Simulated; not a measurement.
**LiVS2: which magnetic order is lowest**

Wanted: the moments of LiVS2 and the energy of each order that was tried.

Program: an electronic-structure code. Level of theory: PBEsol with U = 3.2 eV on V d; plane-wave spin-polarised DFT, collinear, default PAW files, self-consistent single point. Results are calculated unless marked as measured.

### 1. Starting point

Symmetry: P-3m1, No. 164, trigonal system. The conventional cell has a = 3.380 Å, b = 3.380 Å, c = 6.138 Å, α = 90.00°, β = 90.00°, γ = 120.00°. Li has 6 S at 2.54 Å nearest. Nearest to V lie 6 S at 2.43 Å. Nearest to S lie 3 V at 2.43 Å and 3 Li at 2.54 Å. Farther neighbours and most contacts between anions are not listed.

### 2. Run 1 (ferro +)

The first start has every moment pointing the same way.

input.yaml

```yaml
crystal:
  lattice:
    - [3.3803, 0.0, 0.0]
    - [-1.69015, 2.9274256724, 0.0]
    - [0.0, 0.0, 6.1381]
  atoms:
    - { symbol: Li, position: [0.0, 0.0, 0.5] }
    - { symbol: V, position: [0.0, 0.0, 0.0], spin: 2.0 }
    - { symbol: S, position: [0.3333333333, 0.6666666667, 0.235] }
    - { symbol: S, position: [0.6666666667, 0.3333333333, 0.765] }
magnetization:
  spin_polarized: true
kpoints:
  mp_grid: { grid: [10, 10, 6] }
hamiltonian:
  xc: pbesol
  hubbard: { sites: [{ species: V, l: d, u_eff: 3.2 }] }
scf:
  occupations: { method: fermi_dirac, width: 0.1 }
checkpoint:
  write: ground.run
  compress: false
  write_wavefunctions: false
  write_every: 100000
output:
  write_density: true
  write_potential: true
  elf: true
  volumetric_format: npy
```

On the command line:

```console
$ dft run input.yaml --threads 4 --pin off --max-ram 8192MiB --backend cpu --events-out ev --progress --plain --runs-dir out
```

Numbers of over 12 decimals in the logs are rounded to 6 here.

What it wrote:

```text
Li: projections on atomic orbitals take those of the free atom 1s2 2s1, of charge +0.00 (hamiltonian.pseudopotentials.projection_atoms); the dataset's partial waves leave at most 8.9e-11 of an orbital's norm unspanned inside its sphere
V: projections on atomic orbitals take those of the free atom [Ne] 3s2 3p6 3d3 4s2, of charge +0.00 (hamiltonian.pseudopotentials.projection_atoms); the dataset's partial waves leave at most 5.8e-7 of an orbital's norm unspanned inside its sphere
S: projections on atomic orbitals take those of the free atom [Ne] 3s2 3p4, of charge +0.00 (hamiltonian.pseudopotentials.projection_atoms); the dataset's partial waves leave at most 1.6e-7 of an orbital's norm unspanned inside its sphere
Engine: dft, x86_64-unknown-linux-gnu
Pseudopotentials: kind: paw
Pseudopotential: Li, paw, valence charge 3, recommended cutoff 420 eV (normal), Li.paw
Pseudopotential: V, paw, valence charge 13, recommended cutoff 420 eV (normal), V.paw
Pseudopotential: S, paw, valence charge 6, recommended cutoff 420 eV (normal), S.paw
Functional definition: PBEsol
  exchange = pbesol_x
  correlation = pbesol_c
Crystal: 4 atoms, lattice volume = 60.740 Å³
Basis set: ecut = 420 eV, 1185 PW (Γ)
Bands: 19, of which v1, the nominal top of the filled ones, is band 14 counted from 1 (13 counted from 0)
Symmetry: 12 space group operations
Space group: P-3m1 (ITA 164), of the structure as read, at distance tolerance 3.9e-5 Å
Magnetic group: BNS 164.85 (UNI 1315), of the structure as read, at distance tolerance 3.9e-5 Å
k-points: 72 of 600
Non-local potential: Li, projectors of the file, l = 0: 3, l = 1: 2, l = 2: 1
Non-local potential: V, projectors of the file, l = 0: 3, l = 1: 2, l = 2: 3, l = 3: 1
Non-local potential: S, projectors of the file, l = 0: 2, l = 1: 2, l = 2: 2
PAW form: soft (Blöchl's): semilocal exchange-correlation on the pseudo side does not see the compensation charge
PAW frozen core: V, regenerated for the run's functional, and the local potential with it (the file was generated under x = pbe(κ = 0.804, μ = 0.219515), c = pbe(β = 0.066725))
PAW frozen core: S, regenerated for the run's functional, and the local potential with it (the file was generated under x = pbe(κ = 0.804, μ = 0.219515), c = pbe(β = 0.066725))
PAW one-centre angular grid: Li, 110 points (default); XC on 64 Gauss nodes
PAW one-centre angular grid: V, 590 points (default); XC on 64 Gauss nodes
PAW one-centre angular grid: S, 110 points (default); XC on 64 Gauss nodes
Initial density: superposition of atomic densities (chi_scale 0.1, normalization cell, long waves kept (reshape's long-wave potential 0.01 eV rms))
Starting moments: Σ|m| = 2 μB on 1 of 4 sites
Initial wavefunctions: pseudopotential atomic-orbital guess
Functional: x = pbesol(κ = 0.804, μ = 0.123457), c = pbesol(β = 0.046)
SCF iter   1: F=—  HF=-4859.584785 eV  |F-HF|=—  |Δ(HF+E_count)|=         —  Δρ=4.07e-2 (↑4.07e-2 ↓2.24e-2)  dr2=2.43e0  dr2_m=1.89e-1  M=2.025 μB ∫|m|=2.741 μB  β_m=1.00  ethr=3.10e-3  ⟨swp⟩=4.9  Hψ=11837  notcnv=0
preconditioner: auto → Kerker (q_TF=auto, 2.398 Å⁻¹)  [metal: Δε(μ)=0.003 eV  Ē_g=7.859 eV  σ=0.100 eV  W_gap=0.01  n_scr=22 (ndim 8)  ℏωp=20.2 eV  f_vac=0.000  D(μ)=3.43/eV (n_scr^D=36)]
spin=Collinear: Kerker preconditioning applied to the charge; magnetization (m = ρ↑ − ρ↓) channel mixes plain (no charge-response kernel on spin).
SCF iter   2: F=—  HF=-4859.690136 eV  |F-HF|=—  |Δ(HF+E_count)|=   1.05e-1  Δρ=1.18e-2 (↑1.15e-2 ↓1.18e-2)  dr2=2.90e-1  dr2_m=1.00e-2  M=2.001 μB ∫|m|=2.721 μB  β_m=0.30  ethr=3.10e-3  ⟨swp⟩=2.3  Hψ=5371  notcnv=0
SCF iter   3: F=—  HF=-4859.784336 eV  |F-HF|=—  |Δ(HF+E_count)|=   9.42e-2  Δρ=9.20e-3 (↑9.20e-3 ↓8.13e-3)  dr2=1.31e-1  dr2_m=1.00e-2  M=2.001 μB ∫|m|=2.698 μB  β_m=0.30  ethr=1.03e-3  ⟨swp⟩=2.0  Hψ=3284  notcnv=0
SCF iter   4: F=—  HF=-4859.835343 eV  |F-HF|=—  |Δ(HF+E_count)|=   5.10e-2  Δρ=7.81e-3 (↑7.81e-3 ↓3.30e-3)  dr2=3.63e-2  dr2_m=1.29e-2  M=2.000 μB ∫|m|=2.634 μB  β_m=0.30  ethr=4.70e-4  ⟨swp⟩=2.2  Hψ=4569  notcnv=0
SCF iter   5: F=—  HF=-4859.876606 eV  |F-HF|=—  |Δ(HF+E_count)|=   4.13e-2  Δρ=3.11e-3 (↑3.04e-3 ↓3.11e-3)  dr2=4.80e-3  dr2_m=4.01e-3  M=2.002 μB ∫|m|=2.690 μB  β_m=1.00  ethr=1.30e-4  ⟨swp⟩=1.8  Hψ=3456  notcnv=0
SCF iter   6: F=—  HF=-4859.909312 eV  |F-HF|=—  |Δ(HF+E_count)|=   3.27e-2  Δρ=2.25e-3 (↑2.25e-3 ↓7.89e-4)  dr2=1.41e-3  dr2_m=7.91e-4  M=2.002 μB ∫|m|=2.687 μB  β_m=0.30  ethr=1.71e-5  ⟨swp⟩=2.0  Hψ=5349  notcnv=0
SCF iter   7: F=—  HF=-4859.930663 eV  |F-HF|=—  |Δ(HF+E_count)|=   2.14e-2  Δρ=3.15e-3 (↑3.15e-3 ↓1.37e-3)  dr2=1.18e-2  dr2_m=1.19e-3  M=2.004 μB ∫|m|=2.708 μB  β_m=1.00  ethr=5.05e-6  ⟨swp⟩=2.0  Hψ=4780  notcnv=0
SCF iter   8: F=—  HF=-4859.944375 eV  |F-HF|=—  |Δ(HF+E_count)|=   1.37e-2  Δρ=2.09e-3 (↑2.09e-3 ↓7.52e-4)  dr2=7.05e-4  dr2_m=8.42e-4  M=2.003 μB ∫|m|=2.676 μB  β_m=0.30  ethr=5.05e-6  ⟨swp⟩=2.0  Hψ=4567  notcnv=0
SCF iter   9: F=—  HF=-4859.957642 eV  |F-HF|=—  |Δ(HF+E_count)|=   1.33e-2  Δρ=3.14e-3 (↑3.14e-3 ↓6.77e-4)  dr2=2.56e-3  dr2_m=1.97e-3  M=2.003 μB ∫|m|=2.651 μB  β_m=0.30  ethr=2.52e-6  ⟨swp⟩=2.7  Hψ=4545  notcnv=0
SCF iter  10: F=—  HF=-4859.971795 eV  |F-HF|=—  |Δ(HF+E_count)|=   1.42e-2  Δρ=5.07e-3 (↑5.07e-3 ↓4.38e-4)  dr2=8.42e-3  dr2_m=4.00e-3  M=2.003 μB ∫|m|=2.621 μB  β_m=0.30  ethr=2.52e-6  ⟨swp⟩=2.0  Hψ=3184  notcnv=0
[...]
spin-set hold released at iteration 17 (site moments' squared step at or under half its running peak, from the soft ceiling on): the magnetisation degrees of freedom join the quasi-Newton model from the next iteration; the mixer history was flushed
[...]
SCF iter  19: F=—  HF=-4860.153178 eV  |F-HF|=—  |Δ(HF+E_count)|=   4.72e-3  Δρ=3.84e-3 (↑3.84e-3 ↓1.67e-3)  dr2=6.80e-3  dr2_m=9.09e-4  M=2.001 μB ∫|m|=2.276 μB  β_m=0.60  ethr=2.52e-6  ⟨swp⟩=2.4  Hψ=5729  notcnv=0
SCF iter  20: F=—  HF=-4860.157695 eV  |F-HF|=—  |Δ(HF+E_count)|=   4.52e-3  Δρ=1.16e-3 (↑1.16e-3 ↓6.80e-4)  dr2=4.58e-4  dr2_m=1.80e-4  M=2.001 μB ∫|m|=2.254 μB  β_m=0.80  ethr=2.52e-6  ⟨swp⟩=2.0  Hψ=4964  notcnv=0
SCF iter  21: F=—  HF=-4860.158846 eV  |F-HF|=—  |Δ(HF+E_count)|=   1.15e-3  Δρ=3.91e-4 (↑3.91e-4 ↓1.02e-4)  dr2=1.49e-4  dr2_m=1.84e-5  M=2.000 μB ∫|m|=2.237 μB  β_m=0.90  ethr=1.63e-6  ⟨swp⟩=2.0  Hψ=4680  notcnv=0
SCF iter  22: F=—  HF=-4860.158872 eV  |F-HF|=—  |Δ(HF+E_count)|=   2.67e-5  Δρ=4.53e-5 (↑4.53e-5 ↓3.12e-5)  dr2=1.21e-6  dr2_m=5.55e-7  M=2.000 μB ∫|m|=2.234 μB  β_m=0.95  ethr=5.33e-7  ⟨swp⟩=2.5  Hψ=4218  notcnv=0
SCF iter  23: F=—  HF=-4860.158874 eV  |F-HF|=—  |Δ(HF+E_count)|=   1.77e-6  Δρ=1.42e-5 (↑1.35e-5 ↓1.42e-5)  dr2=4.55e-7  dr2_m=1.20e-8  M=2.000 μB ∫|m|=2.233 μB  β_m=0.97  ethr=4.31e-9  ⟨swp⟩=2.0  Hψ=4475  notcnv=0
SCF iter  24: F=-4860.158874 eV  HF=-4860.158874 eV  |F-HF|=2.90e-8  |Δ(HF+E_count)|=   1.12e-8  Δρ=4.95e-6 (↑4.95e-6 ↓1.49e-6)  dr2=4.16e-8  dr2_m=2.12e-9  M=2.000 μB ∫|m|=2.233 μB  ethr=3.57e-10  ⟨swp⟩=1.2  Hψ=7704  notcnv=0
SCF 1 converged in 24 iterations: F = -4860.158874 eV  dr2 = 4.16e-8
  greatest PAW one-centre occupation: 1.000 electrons in one spin orbital (limit 2), on the Li atom at site 0 (counted from 0), in its partial waves of l = 0
Symmetry: 4 space group operations
k-points: 172 of 600
Initial density: read from a saved state, or passed on in memory by an earlier SCF of this step, an earlier step, the calling program or the single point that the run made first
Starting moments: Σ|m| = 2 μB on 1 of 4 sites; this step starts from the density that it was given
Initial wavefunctions: those read from a saved state, or passed on in memory by an earlier step or the calling program
iter 1 solved again at ethr=1.50e-10 eV; its pass at ethr=3.57e-6 eV (dr2=4.21e-8 eV) is discarded
SCF iter   1: F=—  HF=-4860.158874 eV  |F-HF|=—  |Δ(HF+E_count)|=         —  Δρ=5.01e-6 (↑5.01e-6 ↓1.49e-6)  dr2=4.22e-8  dr2_m=2.18e-9  M=2.000 μB ∫|m|=2.233 μB  ethr=1.50e-10  ⟨swp⟩=1.0  Hψ=36170  notcnv=0
preconditioner: auto → Resta (q_TF=auto, 2.398 Å⁻¹)  ε∞=6.7  [insulator: Δε(μ)=0.433 eV  Ē_g=8.436 eV  σ=0.100 eV  W_gap=0.64  n_scr=22 (ndim 8)  ℏωp=20.2 eV  f_vac=0.000  D(μ)=0.05/eV (n_scr^D=0)  ε∞_Penn≈6.7]
spin=Collinear: Resta preconditioning applied to the charge; magnetization (m = ρ↑ − ρ↓) channel mixes plain (no charge-response kernel on spin).
SCF iter   2: F=—  HF=-4860.158874 eV  |F-HF|=—  |Δ(HF+E_count)|=   1.17e-7  Δρ=1.36e-5 (↑1.36e-5 ↓1.16e-5)  dr2=2.53e-7  dr2_m=1.69e-8  M=2.000 μB ∫|m|=2.233 μB  ethr=3.57e-6  ⟨swp⟩=1.0  Hψ=26828  notcnv=0
SCF iter   3: F=-4860.158874 eV  HF=-4860.158874 eV  |F-HF|=6.34e-9  |Δ(HF+E_count)|=   1.10e-7  Δρ=1.84e-6 (↑1.84e-6 ↓1.17e-6)  dr2=8.70e-9  dr2_m=2.58e-10  M=2.000 μB ∫|m|=2.233 μB  ethr=3.57e-10  ⟨swp⟩=1.0  Hψ=14448  notcnv=0
an SCF along what the orbitals of the run's state read of its open shells (or to have them read: on a GPU, or by another smearing), with 8 of the crystal's symmetry operations given up (172 k-points in place of 72), reached no lower state that the run goes on to. This is no proof of a minimum
SCF converged after 24 iterations
Magnetization: 2.0004 μB (15.0002 up, 12.9998 down)
Absolute magnetization: 2.2343 μB (∫|ρ↑−ρ↓|, with the PAW one-centre terms)
Spin contamination: 0.0407 ħ² per cell (⟨S²⟩ above its minimum at these occupations)
Per-site moments (μB) at R_I (Å): [(0.00244815, 1.047996), (1.766818, 1.001065), (-0.045599, 1.001065), (-0.045599, 1.001065)]
Free energy (F): -4860.158874 eV
Harris-Foulkes:  -4860.158874 eV  (|F-HF|=2.90e-8)
Internal energy: -4860.155962 eV  (E = F + TS)
E sigma→0 (E₀):  -4860.157418 eV
Entropy (-TS):   -0.002912 eV (-0.728 meV/atom)
Fermi energy:    8.783215 eV
--- Per-component energies (eV) ---
  E_band       = -300.346607
  E_kinetic    = 573.856327
  E_local      = -1961.797286  (includes V_loc(G=0)·N_el)
  E_nonlocal   = -18.448592
  E_hartree    = 841.377713
  E_xc         = -333.894636
  E_vxc        = -355.378616  (∫ρ·V_xc dr)
  E_hubbard    = 2.020941  (on-site DFT+U / exact-exchange correction)
  E_vhub       = -1.738729  (the Hubbard potential's part of the band-sum identity)
  E_paw        = -2275.266236  (= ΣΔE_a)
  E_vpaw       = -219.605399  (= ΣTr[D̂ρ^β])
  E_aug_tail   = 0.000282  (compensation charges beyond the density's cutoff)
  E_ewald      = -1688.278053
  E_core_change = 0.273578  (= ΣΔE_core)
  E_smearing   = -0.002912  (= −TS)
  E_closure    = -0.000000  (closes the sum)
  Σ components = -4860.158874   (vs F -4860.158874, Δ=0.00e0)
--- Band table (eV; the first three rows and the last of 144) ---
  k-point 0 ↑: bands = [... 10 lower, 6.5159, 6.5159, 7.3199, 8.3615, 8.3615, 8.8504, 11.2911, 11.2911, ... 1 higher]
  k-point 1 ↑: bands = [... 10 lower, 6.5116, 6.5116, 6.8225, 8.3447, 8.3447, 9.0696, 11.3270, 11.3270, ... 1 higher]
  k-point 2 ↑: bands = [... 10 lower, 5.9157, 6.5033, 6.5033, 8.3114, 8.3114, 9.3061, 11.4000, 11.4000, ... 1 higher]
  k-point 71 ↓: bands = [... 10 lower, 5.0714, 5.9516, 6.0002, 10.7651, 11.4130, 11.6613, 12.1872, 12.5194, ... 1 higher]
Occupation matrices written to <dir>
```

Run time: 23 s. Hardware: 4 threads of Intel Xeon Platinum 8259CL at 2.50GHz (Skylake/Cascade Lake), shared host; peak memory 1.2 GiB.

In the SCF lines HF is the Harris–Foulkes energy and dr2 the Hartree energy of the density residual, in eV; the loop may stop once dr2 is under the threshold and the program's other checks hold. Hψ counts applications of the Hamiltonian.

Site moment by atom:

```csv
atom,site moment (μB)
Li1,0.00
V2,1.77
S3,-0.05
S4,-0.05
```

The run ends ferromagnetic, with moments up to 1.77 μB.

Spin density in the ac plane at fractional y = 0.000, with atoms of Li and V within 0.2 Å of it.

Ten even steps from '_' (0.0 e/Å³) to '@' (2.4 e/Å³), each cell a mean:
```
**++==::____________________::==++
........____________________......
__________________________________
__________________________________
__________________________________
__________________________________
__________________________________
__________________________________
__________________________________
__________________________________
__________________________________
__________________________________
__________________________________
__________________________________
__________________________________
__________________________________
__________________________________
__________________________________
__________________________________
__________________________________
__________________________________
........____________________......
++++--::____________________::--++
@@%%++::..________________..::++%%
```
Columns run along a (3.4 Å), rows up along c (6.1 Å). Atoms in or near the plane, at fractional coordinates: Li at (0.00, 0.50), V at (0.00, 0.00).

Valence density in the ac plane at fractional y = 0.000, with atoms of Li and V within 0.2 Å of it. It is the smooth field of the valence electrons, not physical close to the nuclei.

Ten steps, logarithmic in the rise over the least value, from '0' (0 e/Å³) to '9' (16 e/Å³), each cell a mean:
```
99863211111123689
77643211111123467
54422112222112244
11111222222221111
00111222222221110
00011222222221100
00011122222211100
00000111221110000
00000011111100000
33100000000000013
76410000000000146
87520000000000257
77510000000000147
54200000000000024
00000011111100000
00000111111110000
00001122222211000
00011222222221100
00111222222221110
11111222222221111
43322222222222233
77642211111122467
98763211111123678
99864211111124689
```
Columns run along a (3.4 Å), rows up along c (6.1 Å). Atoms in or near the plane, at fractional coordinates: Li at (0.00, 0.50), V at (0.00, 0.00).

ELF in the ac plane at fractional y = 0.000, with atoms of Li and V within 0.2 Å of it. It is the smooth field of the valence electrons, not physical close to the nuclei.

Ten even steps from '0' (0.0) to '9' (1.0), each cell a mean:
```
77762111221112677
66642123443212466
33211345665431123
00013567777653100
00124677777764210
01135677777765311
11135677777765311
00124567777654210
00002456666542000
42000234444320002
99500011111100059
99820000000000289
99610001111000169
64100123333210014
00002456666542000
00023567777653200
11134677777764311
01235677777765321
00135677777765310
00013567777653100
22112356666532112
66531124444211356
77752112222112577
67763101111013677
```
Columns run along a (3.4 Å), rows up along c (6.1 Å). Atoms in or near the plane, at fractional coordinates: Li at (0.00, 0.50), V at (0.00, 0.00).

### 3. Order 2, typed as antiferro q=(0,1/2,1/2) +−

Wavevectors q are in fractions of the reciprocal vectors of the first cell as typed.

Opposed moments come next.

To compare like with like, the orbital state of the lowest run so far is carried over.

The cell is doubled to 8 atoms to hold this order.

input.yaml

```yaml
crystal:
  lattice:
    - [3.3803, 0.0, 0.0]
    - [-3.3803, 5.8548513448, 0.0]
    - [-1.69015, 2.9274256724, 6.1381]
  atoms:
    - { symbol: Li, position: [0.0, 0.75, 0.5] }
    - { symbol: Li, position: [0.0, 0.25, 0.5] }
    - { symbol: V, position: [0.0, 0.0, 0.0], spin: 2.0 }
    - { symbol: V, position: [0.0, 0.5, 0.0], spin: -2.0 }
    - { symbol: S, position: [0.3333333333, 0.2158333334, 0.235] }
    - { symbol: S, position: [0.3333333333, 0.7158333334, 0.235] }
    - { symbol: S, position: [0.6666666667, 0.7841666666, 0.765] }
    - { symbol: S, position: [0.6666666667, 0.2841666666, 0.765] }
magnetization:
  spin_polarized: true
kpoints:
  mp_grid: { grid: [10, 5, 10] }
hamiltonian:
  xc: pbesol
  hubbard:
    occupation_matrices:
      a1_more:
        matrix:
          - [0.1687, 0.0, 0.0, 0.0, 0.0]
          - [0.0, 0.6016, 0.0, 0.0, -0.2872]
          - [0.0, 0.0, 0.6016, -0.2872, 0.0]
          - [0.0, 0.0, -0.2872, 0.745, 0.0]
          - [0.0, -0.2872, 0.0, 0.0, 0.745]
      a1_less:
        matrix:
          - [0.0866, 0.0, 0.0, 0.0, 0.0]
          - [0.0, 0.2104, 0.0, 0.0, 0.0891]
          - [0.0, 0.0, 0.2104, 0.0891, 0.0]
          - [0.0, 0.0, 0.0891, 0.1218, 0.0]
          - [0.0, 0.0891, 0.0, 0.0, 0.1218]
    sites:
      - { site: 2, l: d, u_eff: 3.2, starting_ns: [{ spin: up, occupation_matrix: a1_more }, { spin: down, occupation_matrix: a1_less }] }
      - { site: 3, l: d, u_eff: 3.2, starting_ns: [{ spin: up, occupation_matrix: a1_less }, { spin: down, occupation_matrix: a1_more }] }
scf:
  occupations: { method: fermi_dirac, width: 0.1 }
  lower_state_search: "off"
checkpoint:
  write: ground.run
  compress: false
  write_wavefunctions: false
  write_every: 100000
```

What it wrote:

```text
[...]
Crystal: 8 atoms, lattice volume = 121.480 Å³
Basis set: ecut = 420 eV, 2377 PW (Γ)
Bands: 38, of which v1, the nominal top of the filled ones, is band 28 counted from 1 (27 counted from 0)
Symmetry: 4 space group operations
[...]
k-points: 141 of 500
[...]
Starting moments: Σ|m| = 4 μB on 2 of 8 sites
Starting magnetic order: antiferromagnet; a translation exchanges its spin sublattices: spin-degenerate at every k-point
[...]
SCF iter   1: F=—  HF=-9720.186068 eV  |F-HF|=—  |Δ(HF+E_count)|=         —  Δρ=3.48e-2 (↑3.48e-2 ↓3.48e-2)  dr2=3.27e0  dr2_m=5.09e-1  M=0.000 μB ∫|m|=4.515 μB  β_m=1.00  ethr=3.10e-3  ⟨swp⟩=7.3  Hψ=22110  notcnv=0
[...]
SCF iter  10: F=—  HF=-9720.360572 eV  |F-HF|=—  |Δ(HF+E_count)|=   2.10e-3  Δρ=1.04e-3 (↑1.04e-3 ↓1.04e-3)  dr2=5.14e-4  dr2_m=9.36e-4  M=0.000 μB ∫|m|=4.370 μB  β_m=0.30  ethr=1.43e-7  ⟨swp⟩=2.0  Hψ=8752  notcnv=0  defer=5
[...]
spin-set hold released at iteration 10 (site moments contracting): the magnetisation degrees of freedom join the quasi-Newton model from the next iteration; the mixer history was flushed
SCF iter  11: F=—  HF=-9720.361904 eV  |F-HF|=—  |Δ(HF+E_count)|=   1.33e-3  Δρ=8.84e-4 (↑8.84e-4 ↓8.84e-4)  dr2=3.46e-4  dr2_m=6.47e-4  M=0.000 μB ∫|m|=4.366 μB  β_m=0.51  ethr=1.43e-7  ⟨swp⟩=2.0  Hψ=9079  notcnv=0  defer=5
[...]
SCF iter  21: F=-9720.374526 eV  HF=-9720.374526 eV  |F-HF|=1.81e-8  |Δ(HF+E_count)|=   9.94e-8  Δρ=3.31e-6 (↑3.31e-6 ↓3.31e-6)  dr2=1.29e-8  dr2_m=6.38e-9  M=0.000 μB ∫|m|=4.364 μB  ethr=5.75e-11  ⟨swp⟩=1.0  Hψ=15164  notcnv=0
SCF 1 converged in 21 iterations: F = -9720.374526 eV  dr2 = 1.29e-8
[...]
SCF converged after 21 iterations
Magnetization: 0.0000 μB (28.0000 up, 28.0000 down)
Absolute magnetization: 4.3633 μB (∫|ρ↑−ρ↓|, with the PAW one-centre terms)
[...]
Per-site moments (μB) at R_I (Å): [(2.989472245582163e-17, 1.047996), (-3.104370469141731e-17, 1.047996), (1.700217, 1.001065), (-1.700217, 1.001065), (0.022101, 1.001065), (-0.022101, 1.001065), (0.022101, 1.001065), (-0.022101, 1.001065)]
Free energy (F): -9720.374526 eV
[...]
Internal energy: -9720.367276 eV  (E = F + TS)
E sigma→0 (E₀):  -9720.370901 eV
Entropy (-TS):   -0.007250 eV (-0.906 meV/atom)
Fermi energy:    8.721756 eV
[...]
--- Specified on-site occupations, and those of the state reported ---
  electrons in the specified blocks: 7.2258 specified, 7.2326 found
  site 2 (l=d) ↑: largest change of an orbital's occupation 0.1926; electrons 2.8619 specified, 2.8211 found; spectral distance 0.0236
  site 3 (l=d) ↓: largest change of an orbital's occupation 0.1926; electrons 2.8619 specified, 2.8211 found; spectral distance 0.0236
[...]
Occupation matrices written to <dir>
```

Elapsed: 23 s, on 4 threads; peak memory 1.3 GiB.

Site moment by atom:

```csv
atom,site moment (μB)
Li1,0.00
Li2,0.00
V3,1.70
V4,-1.70
S5,0.02
S6,-0.02
S7,0.02
S8,-0.02
```

The run ends antiferromagnetic, with moments up to 1.70 μB, 7.10 meV an atom below the first run in free energy.

[end of part 1 of 2]

[Logs and program files are shortened in this print: banners, set-up blocks, solver, clock and traceback lines can be left out without a mark of their own.]

[Logs are printed without paths, hosts, clocks, repeated set-up lines and the standing remarks that a program may print on its own settings, such as how far it seeks lower states.]

[Hosts, paths, dates, database ids (printed as entryN), source tags and the programs' standing remarks are cut or masked in the printed files.]

[Where a cell is said to come from a database of computed structures, the database is the Materials Project.]
